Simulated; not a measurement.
**Band gap of TePb (Fm-3m) from density functionals to GW**

Aim: the gap of TePb (Fm-3m) at several levels of theory on one structure, with the time that each takes.

Method: density functionals, hybrids and G0W0, plane waves, PAW.

**What was measured.**

- Gap 0.19 eV: direct gap at L; earlier experiment (Expt. column of Table 1); 4 K; bulk crystal (literature value) (quoted in “Electronic band structure of epitaxial PbTe (111) thin films observed by angle-resolved photoemission spectroscopy”, 2017, arxiv:1704.07516).

- Gap 0.37 eV: thermally activated gap from Seebeck maximum; Seebeck coefficient maximum; bulk crystal (Bridgman-grown p-type crystal, maximum near 450-500 K) (“Site-Specific Contributions to the Band Inversion in a Topological Crystalline Insulator”, 2015, arxiv:1506.06328).

- Gap 0.32 eV: direct gap at L; earlier experiment (Expt. column of Table 1); 300 K; bulk crystal (literature value) (quoted in “Electronic band structure of epitaxial PbTe (111) thin films observed by angle-resolved photoemission spectroscopy”, 2017, arxiv:1704.07516).

Report form: the programs' logs are mostly left out.

In doubt: masses and optical values from hybrid runs of this build are listed as unsure (step 9), which bears on the screening that GW takes from such a start.

### 1. The starting structure

The structure is cubic, space group Fm-3m (No. 225). Conventional cell: a = 6.462 Å, b = 6.462 Å, c = 6.462 Å, α = 90.00°, β = 90.00°, γ = 90.00°. Nearest to Te lie 6 Pb at 3.23 Å. Nearest to Pb lie 6 Te at 3.23 Å. Farther neighbours and most contacts between anions are not listed.

The cell and positions come from the Crystallography Open Database and are kept as given unless a step says otherwise. Spin-orbit coupling is left out unless a step names it. The default PAW set here is soft_2. Its files were made with PBE.

### 2. LDA on the 6×6×6 mesh

This step: DFT, LDA, plane waves, PAW.

The input, input.yaml:

```yaml
crystal:
  lattice:
    - [0.0, 3.231, 3.231]
    - [3.231, 0.0, 3.231]
    - [3.231, 3.231, 0.0]
  atoms:
    - { symbol: Te, position: [0.5, 0.5, 0.5] }
    - { symbol: Pb, position: [0.0, 0.0, 0.0] }
kpoints:
  mp_grid: { grid: [6, 6, 6] }
  band_path:
    path:
      - [0.0, 0.0, 0.0]
      - [0.5, 0.0, 0.5]
      - [0.625, 0.25, 0.625]
      - [0.375, 0.375, 0.75]
      - [0.5, 0.5, 0.5]
      - [0.5, 0.25, 0.75]
    npoints: 1
hamiltonian:
  xc: lda
scf:
  occupations: { method: fixed }
  n_extra_bands: 4
output:
  eigenvalues: true
  write_density: true
  write_potential: true
  elf: true
  volumetric_format: npy
```

Command:

```
> dft run input.yaml --threads 3 --pin off --max-ram 92160MiB --backend cuda --events-out ev --progress --plain --runs-dir out --devices 1 --max-vram 13GiB  # rebuilt from the run's record
```

Wall time 3.8 s (1 × NVIDIA H100 80GB HBM3 (shared by 6 runs) with 3 threads of AMD EPYC 7R13 (Zen 3), shared host); peak memory 0.91 GiB.

Numbers from this step:

```
gap                  : 0.6505 eV
valence top at       : L
conduction bottom at : L
least direct gap     : 0.6505 eV
```

Over mesh and listed points the gap is 0.651 eV, direct, at k = (0.500, 0.500, 0.500).

### 3. PBE on the 6×6×6 mesh

Levels along a band path and on the mesh show where this functional puts the band edges.

This step: DFT, PBE, plane waves, PAW.

input.yaml, the sections that differ from step 2:

```yaml
kpoints:
  mp_grid: { grid: [6, 6, 6] }
  band_path:
    path:
      - [[0.0, 0.0, 0.0], [0.5, 0.0, 0.5], [0.625, 0.25, 0.625]]
      - [[0.375, 0.375, 0.75], [0.0, 0.0, 0.0], [0.5, 0.5, 0.5], [0.5, 0.25, 0.75], [0.5, 0.0, 0.5]]
    npoints: 10
hamiltonian:
  xc: pbe
scf:
  occupations: { method: fermi_dirac, width: 0.02 }
  n_extra_bands: 4
# crystal, output: as in step 2
```

It took 3.5 s on 1 × NVIDIA H100 80GB HBM3 (shared by 6 runs) with 3 threads; peak memory 0.94 GiB.

This step gave:

```
filled bands         : 15
gap                  : 0.7302 eV
valence top at       : L
conduction bottom at : L
least direct gap     : 0.7302 eV
```

Over mesh and path the gap is 0.730 eV, direct, at k = (0.500, 0.500, 0.500). PBE against LDA: 0.730 − 0.651 = +0.079 eV, with the same mesh, files and cutoff, and both edges at the same k points.

### 4. PBE+SOC on the 6×6×6 mesh

This run has two-component orbitals with spin-orbit coupling.

This step: DFT, PBE with spin-orbit coupling, plane waves, PAW.

input.yaml, the sections that differ from step 3:

```yaml
kpoints:
  mp_grid: { grid: [6, 6, 6] }
  band_path:
    path:
      - [0.0, 0.0, 0.0]
      - [0.5, 0.0, 0.5]
      - [0.625, 0.25, 0.625]
      - [0.375, 0.375, 0.75]
      - [0.5, 0.5, 0.5]
      - [0.5, 0.25, 0.75]
    npoints: 1
scf:
  occupations: { method: fermi_dirac, width: 0.02 }
  n_extra_bands: 8
magnetization:
  noncollinear: true
  spin_orbit: true
output:
  eigenvalues: true
# crystal, hamiltonian: as in step 3
```

Run time: 4.1 s. Hardware: 1 × NVIDIA H100 80GB HBM3 (shared by 6 runs) with 3 threads; peak memory 1.1 GiB.

Numbers from this step:

- gap: 0.09278 eV
- valence top at: L
- conduction bottom at: L
- least direct gap: 0.09278 eV

Over mesh and listed points the gap is 0.093 eV, direct, at k = (0.500, 0.500, 0.500). A gap this narrow can be one between bands that have crossed; their order was not checked. It is no wider than five times the smearing of 0.02 eV. PBE+SOC against PBE: 0.093 − 0.730 = −0.637 eV, with the same mesh, set of files (read in its fully relativistic form for the spin-orbit run) and cutoff, and both edges at the same k points. The spin-orbit run sees mesh and listed points alone, so its gap is an upper bound: the coupling can move an edge off these points, and the change over the zone, its sign included where it is small, is not known. The order of the bands was not checked, so with a gap cut this far they may have crossed.

### 5. HSE06 on the 4×4×4 mesh

HSE06 mixes in a quarter of exact exchange at short range.

This step: DFT, HSE06, plane waves, PAW.

input.yaml, the sections that differ from step 4:

```yaml
kpoints:
  mp_grid: { grid: [4, 4, 4] }
  band_path:
    path:
      - [0.0, 0.0, 0.0]
      - [0.5, 0.0, 0.5]
      - [0.625, 0.25, 0.625]
      - [0.375, 0.375, 0.75]
      - [0.5, 0.5, 0.5]
      - [0.5, 0.25, 0.75]
    npoints: 1
hamiltonian:
  xc: hse06
scf:
  occupations: { method: fixed }
  n_extra_bands: 4
# crystal, output: as in step 4
# magnetization: removed
```

It took 7.6 s on 1 × NVIDIA H100 80GB HBM3 (shared by 6 runs) with 3 threads; peak memory 1.1 GiB; 13 s of CPU time.

Numbers from this step:

```
gap                     : 1.118 eV
valence top at          : L
conduction bottom at    : L
least direct gap        : 1.118 eV
exact-exchange fraction : 0.25
```

Over mesh and listed points the gap is 1.118 eV, direct, at k = (0.500, 0.500, 0.500). HSE06 against PBE: 1.118 − 0.730 = +0.388 eV. The runs also differ in mesh (6×6×6 and 4×4×4), so how much of this comes from the functional alone is not known.

### 6. PBE0 on the 4×4×4 mesh

PBE0 mixes in a quarter of exact exchange at all distances.

This step: DFT, PBE0, plane waves, PAW.

input.yaml: that of step 5 with these lines changed.

```diff
@@ -20,3 +20,3 @@
 hamiltonian:
-  xc: hse06
+  xc: pbe0
 scf:
@@ -26 +26,5 @@
   eigenvalues: true
+  write_density: true
+  write_potential: true
+  elf: true
+  volumetric_format: npy
```

Wall time 11 s (1 × NVIDIA H100 80GB HBM3 (shared by 6 runs) with 3 threads); peak memory 1.1 GiB.

This step gave:

```
gap                     : 1.702 eV
valence top at          : L
conduction bottom at    : L
least direct gap        : 1.702 eV
exact-exchange fraction : 0.25
```

Over mesh and listed points the gap is 1.702 eV, direct, at k = (0.500, 0.500, 0.500). PBE0 against HSE06: 1.702 − 1.118 = +0.584 eV, with the same mesh, files and cutoff, and both edges at the same k points.

### 7. DDH-PBE0 on the 4×4×4 mesh

The input asks for a share of exact exchange of one over the crystal's ε∞, which the program works out first.

This step: DFT, dielectric-dependent PBE0 (fraction 1/eps_inf of PBE), plane waves, PAW.

input.yaml, the sections that differ from step 6:

```yaml
crystal:
  lattice:
    - [0.0, 3.231, 3.231]
    - [3.231, 0.0, 3.231]
    - [3.231, 3.231, 0.0]
  atoms:
    - { symbol: Te, position: [0.5, 0.5, 0.5] }
    - { symbol: Pb, position: [0.0, 0.0, 0.0] }
  host: atoms
hamiltonian:
  xc:
    exchange: pbe
    correlation: pbe
    exx: { coeff: inverse_dielectric }
output:
  eigenvalues: true
# kpoints, scf: as in step 6
```

Run time: 30 s. Hardware: 1 × NVIDIA H100 80GB HBM3 (shared by 6 runs) with 3 threads; peak memory 1.7 GiB; 51 s of CPU time.

This step gave:

- gap: 0.8586 eV
- valence top at: L
- conduction bottom at: L
- least direct gap: 0.8586 eV
- exact-exchange fraction: 0.03495

Over mesh and listed points the gap is 0.859 eV, direct, at k = (0.500, 0.500, 0.500). DDH-PBE0 against PBE0: 0.859 − 1.702 = −0.843 eV, with the same mesh, files and cutoff, and both edges at the same k points.

### 8. G0W0@PBE, 4×4×4 mesh, 433 empty bands, screening to 200 eV

G0W0 replaces the xc potential by a self-energy built once from the orbitals of the start. Levels are corrected in the window of bands that the input names, at points of the mesh.

This step: G0W0 on PBE, plane waves, PAW.

The input, input.yaml:

```yaml
crystal:
  lattice:
    - [0.0, 3.231, 3.231]
    - [3.231, 0.0, 3.231]
    - [3.231, 3.231, 0.0]
  atoms:
    - { symbol: Te, position: [0.5, 0.5, 0.5] }
    - { symbol: Pb, position: [0.0, 0.0, 0.0] }
kpoints:
  mp_grid: { grid: [4, 4, 4] }
hamiltonian:
  xc: pbe
scf:
  occupations: { method: fixed }
gw:
  n_empty_bands: 433
  ecut_chi: 200.0
  qp_bands: [v2, c2]
  qp_kpoints: band_edges
  screening: { model: contour_deformation }
```

The job ended after 7 s (1 × NVIDIA H100 80GB HBM3 (shared by 6 runs) with 3 threads; peak memory 1.4 GiB; 11 s of CPU time).

This step gave:

- bands summed: 448
- RPA ε∞ on this mesh (eigenvalues): 39.06, 39.06, 39.06
- plane waves in the screening matrix: 411
- G0W0 gap over the corrected points: 1.019 eV
- k of the valence top: 0, 0, -0.5
- k of the conduction bottom: 0, 0, -0.5
- starting gap on the mesh: 0.7297 eV
- Z at the valence top: 0.7572
- Z at the conduction bottom: 0.7723
- least direct G0W0 gap over the corrected points: 1.019 eV

Over 3 of 8 irreducible mesh points the G0W0 gap is 1.019 eV, direct, at k = (0.000, 0.000, -0.500). The PBE gap of this run on the mesh is 0.730 eV. The two states that bound the G0W0 gap lie that far apart at the start, so the correction of the gap is 1.019 − 0.730 = +0.289 eV.

### 9. G0W0@HSE06, 4×4×4 mesh, 201 empty bands, screening to 120 eV

This step: G0W0 on HSE06, plane waves, PAW.

input.yaml: that of step 8 with these lines changed.

```diff
@@ -11,3 +11,3 @@
 hamiltonian:
-  xc: pbe
+  xc: hse06
 scf:
@@ -15,4 +15,4 @@
 gw:
-  n_empty_bands: 433
-  ecut_chi: 200.0
+  n_empty_bands: 201
+  ecut_chi: 120
   qp_bands: [v2, c2]
```

It took 17 s on 1 × NVIDIA H100 80GB HBM3 (shared by 6 runs) with 3 threads; peak memory 1.3 GiB; 22 s of CPU time.

Numbers from this step:

| Item | Value |
| --- | --- |
| bands summed | 216 |
| RPA ε∞ on this mesh (eigenvalues) | 24.69, 24.69, 24.69 |
| plane waves in the screening matrix | 181 |
| G0W0 gap over the corrected points | 1.092 eV |
| k of the valence top | 0, 0, -0.5 |
| k of the conduction bottom | 0, 0, -0.5 |
| starting gap on the mesh | 1.118 eV |
| Z at the valence top | 0.7794 |
| Z at the conduction bottom | 0.7917 |
| least direct G0W0 gap over the corrected points | 1.092 eV |

Over 4 of 8 irreducible mesh points the G0W0 gap is 1.092 eV, direct, at k = (0.000, 0.000, -0.500). The HSE06 gap of this run on the mesh is 1.118 eV. The two states that bound the G0W0 gap lie that far apart at the start, so the correction of the gap is 1.092 − 1.118 = −0.026 eV. G0W0@HSE06 against G0W0@PBE with 216 bands (a further run, in the table below): 1.092 − 0.935 = +0.157 eV, with the same mesh, files and cutoffs, and both edges at the same k points.

### 10. G0W0@LDA, 4×4×4 mesh, 201 empty bands, screening to 120 eV

This step: G0W0 on LDA, plane waves, PAW.

input.yaml: that of step 9 with these lines changed.

```diff
@@ -11,3 +11,3 @@
 hamiltonian:
-  xc: hse06
+  xc: lda
 scf:
```

Run time: 7.2 s. Hardware: 1 × NVIDIA H100 80GB HBM3 (shared by 6 runs) with 3 threads; peak memory 1.1 GiB.

Numbers from this step:

```yaml
bands_summed: 216
rpa_eps_infinity_on_this_mesh_eigenvalues: 44.37, 44.37, 44.37
plane_waves_in_the_screening_matrix: 181
g0w0_gap_over_the_corrected_points: 0.9089 eV
k_of_the_valence_top: 0, 0, -0.5
k_of_the_conduction_bottom: 0, 0, -0.5
starting_gap_on_the_mesh: 0.6506 eV
z_at_the_valence_top: 0.7558
z_at_the_conduction_bottom: 0.7709
least_direct_g0w0_gap_over_the_corrected_points: 0.9089 eV
```

Over 3 of 8 irreducible mesh points the G0W0 gap is 0.909 eV, direct, at k = (0.000, 0.000, -0.500). The LDA gap of this run on the mesh is 0.651 eV. The two states that bound the G0W0 gap lie that far apart at the start, so the correction of the gap is 0.909 − 0.651 = +0.258 eV. G0W0@LDA against G0W0@HSE06 with 216 bands: 0.909 − 1.092 = −0.183 eV, with the same mesh, files and cutoffs, and both edges at the same k points.

(Continued in part 2 of 2.)

[Paths, hosts, dates, memory and timing lines, banners, echoed tables and standing remarks are left out of the program output.]

[Logs are printed without paths, hosts, clocks, repeated set-up lines and the standing remarks that a program may print on its own settings, such as how far it seeks lower states.]

[Runs of the session that timed out or met a known fault of the program may be left out.]

[Cells called generated may have been cut or substituted from an entry of the Crystallography Open Database or the Materials Project.]

[Hosts, paths, dates, database ids (printed as entryN), source tags and the programs' standing remarks are cut or masked in the printed files.]

[Where an RPA ε∞ is given, it is that of the G0W0 mesh and is not shown converged in it. Names of k-points follow the symmetry that the program found, which can be lower than the space group named. Band edges on a path are those of the sampled points; other points can move an edge, and change direct to indirect where valleys lie close.]

[Hybrid gaps are those of their k-mesh and are not shown converged in it.]
